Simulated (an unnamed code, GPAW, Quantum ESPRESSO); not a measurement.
# The valence band of ZnS as photoemission sees it, part 4 of 7

Wanted: projected DOS of ZnS, weighted into photoemission and X-ray emission spectra, at several levels of theory.

unnamed code, Quantum ESPRESSO 7.5 and GPAW 26.7.0; DFT, PBEsol, plane-wave PAW, default files, scalar-relativistic (the session's first sound run).

So far. Step 3 (With LDA): At this level the gap is 1.87 eV on the path. Step 5 (The same cell in Quantum ESPRESSO): At this level the gap is 1.99 eV on the k-mesh of the self-consistent run, which can miss the band edges.

## Step 6: Quantum ESPRESSO: denser mesh

Level of this step: DFT, PBEsol, plane waves, ultrasoft GBRV pseudopotentials, scalar-relativistic (Quantum ESPRESSO).

The levels for the density of states are solved on the fixed potential, without another SCF cycle.

File nscf.in:

```
&control
  calculation = 'nscf'
  prefix = 'pes'
  outdir = './tmp'
  pseudo_dir = './pp'
  verbosity = 'high'
/
&system
  ibrav = 0
  nat = 8
  ntyp = 2
  ecutwfc = 40.0
  ecutrho = 200.0
  occupations = 'smearing'
  nbnd = 72
  smearing = 'fd'
  degauss = 0.00147
/
&electrons
  conv_thr = 4.8e-08
  mixing_beta = 0.5
  electron_maxstep = 120
  diago_full_acc = .true.
/
ATOMIC_SPECIES
Zn 65.3800 zn_pbesol_v1.uspp.F.UPF
S 32.0600 s_pbesol_v1.4.uspp.F.UPF
CELL_PARAMETERS angstrom
 3.822700000 0.000000000 0.000000000
 -1.911350000 3.310555311 0.000000000
 0.000000000 0.000000000 12.520000000
ATOMIC_POSITIONS crystal
Zn 0.666666667 0.333333333 0.750000000
Zn 0.333333333 0.666666667 0.250000000
Zn 0.000000000 0.000000000 0.500000000
Zn 0.000000000 0.000000000 0.000000000
S 0.666666667 0.333333333 0.937500000
S 0.333333333 0.666666667 0.437500000
S 0.000000000 0.000000000 0.687500000
S 0.000000000 0.000000000 0.187500000
K_POINTS automatic
12 12 4 0 0 0
```

Launch:

```sh
$ OMP_NUM_THREADS=1 mpirun -n 4 pw.x -nk 4 -in nscf.in > nscf.out
```

What it wrote:

```text
[banner, memory and clock lines left out]
Program PWSCF v.7.5 starts

          URL

     Atomic positions and unit cell read from directory:
     ./tmp/pes.save/

     Message from routine setup:
     using ibrav=0 with symmetry is DISCOURAGED, use correct ibrav instead

     G-vector sticks info

     bravais-lattice index     =            0
     lattice parameter (alat)  =       7.2239  a.u.
     unit-cell volume          =    1069.2321 (a.u.)^3
     number of atoms/cell      =            8
     number of atomic types    =            2
     number of electrons       =       104.00
     number of Kohn-Sham states=           72
     kinetic-energy cutoff     =      40.0000  Ry
     charge density cutoff     =     200.0000  Ry
     Exchange-correlation= SLA  PW   PSX  PSC
                           (   1   4  10   8   0   0   0)

     celldm(1)=   7.223856  celldm(2)=   0.000000  celldm(3)=   0.000000
     celldm(4)=   0.000000  celldm(5)=   0.000000  celldm(6)=   0.000000

     crystal axes: (cart. coord. in units of alat)
               a(1) = (   1.000000   0.000000   0.000000 )
               a(2) = (  -0.500000   0.866025   0.000000 )
               a(3) = (   0.000000   0.000000   3.275172 )

     reciprocal axes: (cart. coord. in units 2 pi/alat)
               b(1) = (  1.000000  0.577350 -0.000000 )
               b(2) = (  0.000000  1.154701  0.000000 )
               b(3) = (  0.000000 -0.000000  0.305327 )

     PseudoPot. # 1 for Zn read from file:
     ./pp/zn_pbesol_v1.uspp.F.UPF
     Pseudo is Ultrasoft, Zval = 20.0
     Generated by new atomic code, or converted to UPF format
     Using radial grid of  943 points,  6 beta functions with:
                l(1) =   0
                l(2) =   0
                l(3) =   1
                l(4) =   1
                l(5) =   2
                l(6) =   2
     Q(r) pseudized with  8 coefficients,  rinner =    1.100   1.100   1.100
                                                       1.100   1.100

     PseudoPot. # 2 for S  read from file:
     ./pp/s_pbesol_v1.4.uspp.F.UPF
     Pseudo is Ultrasoft + core correction, Zval =  6.0
     Generated by new atomic code, or converted to UPF format
     Using radial grid of  907 points,  6 beta functions with:
                l(1) =   0
                l(2) =   0
                l(3) =   1
                l(4) =   1
                l(5) =   2
                l(6) =   2
     Q(r) pseudized with  8 coefficients,  rinner =    1.300   1.300   1.300
                                                       1.300   1.300

     atomic species   valence    mass     pseudopotential
     Zn               20.00    65.38000     Zn( 1.00)
     S                 6.00    32.06000     S ( 1.00)

     12 Sym. Ops. (no inversion) found ( 6 have fractional translation)

                                    s                        frac. trans.

      isym =  1     identity

 cryst.   s( 1) = (     1          0          0      )
                  (     0          1          0      )
                  (     0          0          1      )

 cart.    s( 1) = (  1.0000000  0.0000000  0.0000000 )
                  (  0.0000000  1.0000000  0.0000000 )
                  (  0.0000000  0.0000000  1.0000000 )

      isym =  2     180 deg rotation - cart. axis [0,0,1]

 cryst.   s( 2) = (    -1          0          0      )    f =(  0.0000000 )
                  (     0         -1          0      )       (  0.0000000 )
                  (     0          0          1      )       (  0.5000000 )

 cart.    s( 2) = ( -1.0000000  0.0000000  0.0000000 )    f =(  0.0000000 )
                  (  0.0000000 -1.0000000  0.0000000 )       (  0.0000000 )
                  (  0.0000000  0.0000000  1.0000000 )       (  1.6375860 )

      isym =  3      60 deg rotation - cryst. axis [0,0,1]

 cryst.   s( 3) = (     1          1          0      )    f =( -0.0000000 )
                  (    -1          0          0      )       (  0.0000000 )
                  (     0          0          1      )       (  0.5000000 )

 cart.    s( 3) = (  0.5000000 -0.8660254  0.0000000 )    f =( -0.0000000 )
                  (  0.8660254  0.5000000  0.0000000 )       (  0.0000000 )
                  (  0.0000000  0.0000000  1.0000000 )       (  1.6375860 )

      isym =  4      60 deg rotation - cryst. axis [0,0,-1]

 cryst.   s( 4) = (     0         -1          0      )    f =( -0.0000000 )
                  (     1          1          0      )       (  0.0000000 )
                  (     0          0          1      )       (  0.5000000 )

 cart.    s( 4) = (  0.5000000  0.8660254  0.0000000 )    f =( -0.0000000 )
                  ( -0.8660254  0.5000000  0.0000000 )       (  0.0000000 )
                  (  0.0000000  0.0000000  1.0000000 )       (  1.6375860 )

      isym =  5     120 deg rotation - cryst. axis [0,0,1]

 cryst.   s( 5) = (     0          1          0      )
                  (    -1         -1          0      )
                  (     0          0          1      )

 cart.    s( 5) = ( -0.5000000 -0.8660254  0.0000000 )
                  (  0.8660254 -0.5000000  0.0000000 )
                  (  0.0000000  0.0000000  1.0000000 )

      isym =  6     120 deg rotation - cryst. axis [0,0,-1]

 cryst.   s( 6) = (    -1         -1          0      )
                  (     1          0          0      )
                  (     0          0          1      )

 cart.    s( 6) = ( -0.5000000  0.8660254  0.0000000 )
                  ( -0.8660254 -0.5000000  0.0000000 )
                  (  0.0000000  0.0000000  1.0000000 )

      isym =  7     inv. 180 deg rotation - cart. axis [0,1,0]

 cryst.   s( 7) = (     1          0          0      )    f =( -0.0000000 )
                  (    -1         -1          0      )       (  0.0000000 )
                  (     0          0          1      )       (  0.5000000 )

 cart.    s( 7) = (  1.0000000  0.0000000  0.0000000 )    f =( -0.0000000 )
                  (  0.0000000 -1.0000000  0.0000000 )       (  0.0000000 )
                  (  0.0000000  0.0000000  1.0000000 )       (  1.6375860 )

      isym =  8     inv. 180 deg rotation - cart. axis [1,0,0]

 cryst.   s( 8) = (    -1          0          0      )
                  (     1          1          0      )
                  (     0          0          1      )

 cart.    s( 8) = ( -1.0000000  0.0000000  0.0000000 )
                  (  0.0000000  1.0000000  0.0000000 )
                  (  0.0000000  0.0000000  1.0000000 )

      isym =  9     inv. 180 deg rotation - cryst. axis [1,-1,0]

 cryst.   s( 9) = (     0          1          0      )    f =( -0.0000000 )
[...]
1.0000   1.0000   1.0000   1.0000   1.0000   1.0000   1.0000   1.0000
     1.0000   1.0000   1.0000   1.0000   1.0000   1.0000   1.0000   1.0000
     1.0000   1.0000   1.0000   1.0000   1.0000   1.0000   1.0000   1.0000
     1.0000   1.0000   1.0000   1.0000   1.0000   1.0000   1.0000   1.0000
     1.0000   1.0000   1.0000   1.0000   0.0000   0.0000   0.0000   0.0000
     0.0000   0.0000   0.0000   0.0000   0.0000   0.0000   0.0000   0.0000
[...]
k = 0.0000 0.0000 0.0763 (  4590 PWs)   bands (ev):

  -117.9734-117.9734-117.9654-117.9654 -72.3037 -72.3037 -72.3037 -72.3037
[...]
occupation numbers
[...]
k = 0.0000 0.0000-0.1527 (  4596 PWs)   bands (ev):

  -117.9734-117.9734-117.9654-117.9654 -72.3037 -72.3037 -72.3037 -72.3037
[...]
occupation numbers
[...]
k = 0.0000 0.0962 0.0000 (  4575 PWs)   bands (ev):

  -117.9734-117.9734-117.9654-117.9654 -72.3038 -72.3037 -72.3037 -72.3037
[...]
occupation numbers
[...]
k = 0.0000 0.0962 0.0763 (  4579 PWs)   bands (ev):

  -117.9734-117.9734-117.9654-117.9654 -72.3037 -72.3037 -72.3037 -72.3037
[...]
occupation numbers
[...]
k = 0.0000 0.0962-0.1527 (  4584 PWs)   bands (ev):

  -117.9734-117.9734-117.9654-117.9654 -72.3037 -72.3037 -72.3037 -72.3037
[...]
occupation numbers
[...]
k = 0.0000 0.1925 0.0000 (  4569 PWs)   bands (ev):

  -117.9734-117.9734-117.9654-117.9654 -72.3038 -72.3038 -72.3037 -72.3037
[...]
occupation numbers
[...]
k = 0.0000 0.1925 0.0763 (  4575 PWs)   bands (ev):

  -117.9734-117.9734-117.9654-117.9654 -72.3038 -72.3038 -72.3037 -72.3037
[...]
occupation numbers
[...]
k = 0.0000 0.1925-0.1527 (  4596 PWs)   bands (ev):

  -117.9734-117.9734-117.9654-117.9654 -72.3038 -72.3038 -72.3037 -72.3037
[...]
occupation numbers
[...]
k = 0.0000 0.2887 0.0000 (  4553 PWs)   bands (ev):

  -117.9734-117.9734-117.9654-117.9654 -72.3038 -72.3038 -72.3038 -72.3038
[...]
occupation numbers
[...]
k = 0.0000 0.2887 0.0763 (  4553 PWs)   bands (ev):

  -117.9734-117.9734-117.9654-117.9654 -72.3038 -72.3038 -72.3038 -72.3038
[...]
occupation numbers
[...]
k = 0.0000 0.2887-0.1527 (  4552 PWs)   bands (ev):

  -117.9734-117.9734-117.9654-117.9654 -72.3038 -72.3038 -72.3038 -72.3038
[...]
occupation numbers
[...]
k = 0.0000 0.3849 0.0000 (  4572 PWs)   bands (ev):

  -117.9734-117.9734-117.9654-117.9654 -72.3038 -72.3038 -72.3038 -72.3038
[...]
occupation numbers
[...]
k = 0.0000 0.3849 0.0763 (  4557 PWs)   bands (ev):

  -117.9734-117.9734-117.9654-117.9654 -72.3038 -72.3038 -72.3038 -72.3038
[...]
occupation numbers
[...]
k = 0.0000 0.3849-0.1527 (  4558 PWs)   bands (ev):

  -117.9734-117.9734-117.9654-117.9654 -72.3038 -72.3038 -72.3038 -72.3038
[...]
occupation numbers
[...]
k = 0.0000 0.4811 0.0000 (  4558 PWs)   bands (ev):

  -117.9734-117.9734-117.9654-117.9654 -72.3038 -72.3038 -72.3038 -72.3038
[...]
occupation numbers
[...]
k = 0.0000 0.4811 0.0763 (  4572 PWs)   bands (ev):

[...]
k = 0.0000 0.4811-0.1527 (  4560 PWs)   bands (ev):

[...]
k = 0.0000-0.5774 0.0000 (  4584 PWs)   bands (ev):

[...]
k = 0.0000-0.5774 0.0763 (  4578 PWs)   bands (ev):

[...]
k = 0.0000-0.5774-0.1527 (  4564 PWs)   bands (ev):

[...]
k = 0.0833 0.1443 0.0000 (  4569 PWs)   bands (ev):

[...]
k = 0.0833 0.1443 0.0763 (  4581 PWs)   bands (ev):

[...]
k = 0.0833 0.1443-0.1527 (  4586 PWs)   bands (ev):

[...]
k = 0.0833 0.2406 0.0000 (  4565 PWs)   bands (ev):

[...]
k = 0.0833 0.2406 0.0763 (  4567 PWs)   bands (ev):

[...]
k = 0.0833 0.2406-0.1527 (  4580 PWs)   bands (ev):

[...]
k = 0.0833 0.3368-0.1527 (  4556 PWs)   bands (ev):

[...]
k = 0.0833 0.4330-0.1527 (  4572 PWs)   bands (ev):

[...]
k = 0.0833 0.5292-0.1527 (  4578 PWs)   bands (ev):

[...]
k = 0.1667 0.2887-0.1527 (  4562 PWs)   bands (ev):

[...]
k = 0.1667 0.3849-0.1527 (  4556 PWs)   bands (ev):

[...]
k = 0.1667 0.4811-0.1527 (  4570 PWs)   bands (ev):

[...]
k = 0.1667 0.5774 0.0000 (  4590 PWs)   bands (ev):

[...]
k = 0.1667 0.5774 0.0763 (  4569 PWs)   bands (ev):

[...]
k = 0.1667 0.5774-0.1527 (  4564 PWs)   bands (ev):

[...]
k = 0.2500 0.4330 0.0000 (  4577 PWs)   bands (ev):

[...]
k = 0.2500 0.4330 0.0763 (  4567 PWs)   bands (ev):

  -117.9734-117.9734-117.9654-117.9654 -72.3038 -72.3038 -72.3038 -72.3038
[...]
occupation numbers
[...]
k = 0.2500 0.4330-0.1527 (  4576 PWs)   bands (ev):

  -117.9734-117.9734-117.9654-117.9654 -72.3038 -72.3038 -72.3038 -72.3038
[...]
occupation numbers
[...]
k = 0.2500 0.5292 0.0000 (  4568 PWs)   bands (ev):

  -117.9734-117.9734-117.9654-117.9654 -72.3038 -72.3038 -72.3038 -72.3038
[...]
occupation numbers
[...]
k = 0.2500 0.5292 0.0763 (  4574 PWs)   bands (ev):

  -117.9734-117.9734-117.9654-117.9654 -72.3038 -72.3038 -72.3038 -72.3038
[...]
occupation numbers
[...]
k = 0.2500 0.5292-0.1527 (  4566 PWs)   bands (ev):

  -117.9734-117.9734-117.9654-117.9654 -72.3038 -72.3038 -72.3038 -72.3038
[...]
occupation numbers
[...]
k = 0.3333 0.5774 0.0000 (  4557 PWs)   bands (ev):

  -117.9734-117.9734-117.9654-117.9654 -72.3038 -72.3038 -72.3038 -72.3038
[...]
occupation numbers
[...]
k = 0.3333 0.5774 0.0763 (  4578 PWs)   bands (ev):

  -117.9734-117.9734-117.9654-117.9654 -72.3038 -72.3038 -72.3038 -72.3038
[...]
occupation numbers
[...]
k = 0.3333 0.5774-0.1527 (  4584 PWs)   bands (ev):

  -117.9734-117.9734-117.9654-117.9654 -72.3038 -72.3038 -72.3038 -72.3038
[...]
occupation numbers
[...]
1.0000   1.0000   1.0000   1.0000   1.0000   1.0000   1.0000   1.0000
     1.0000   1.0000   1.0000   1.0000   1.0000   1.0000   1.0000   1.0000
     1.0000   1.0000   1.0000   1.0000   1.0000   1.0000   1.0000   1.0000
     1.0000   1.0000   1.0000   1.0000   1.0000   1.0000   1.0000   1.0000
     1.0000   1.0000   1.0000   1.0000   1.0000   1.0000   1.0000   1.0000
     1.0000   1.0000   1.0000   1.0000   0.0000   0.0000   0.0000   0.0000
     0.0000   0.0000   0.0000   0.0000   0.0000   0.0000   0.0000   0.0000
     0.0000   0.0000   0.0000   0.0000   0.0000   0.0000   0.0000   0.0000

     the Fermi energy is     7.4403 ev
     (compare with:     7.4401 eV, computed in scf)

     XML data file, pseudopotentials, collected wavefunctions

```

(Continued in part 5 of 7.)

[Logs are printed without paths, hosts, clocks, repeated set-up lines and the standing remarks that a program may print on its own settings, such as how far it seeks lower states.]

[Hosts, paths, dates, database ids (printed as entryN), source tags and the programs' standing remarks are cut or masked in the printed files.]

[Maps of the electrostatic potential energy from the unnamed code leave out the sawtooth potential of an applied field or a dipole correction, so their vacuum need not be flat; work functions include it.]

[Peak lists hold at most the 14 tallest peaks of each spectrum; further lines can be left out.]
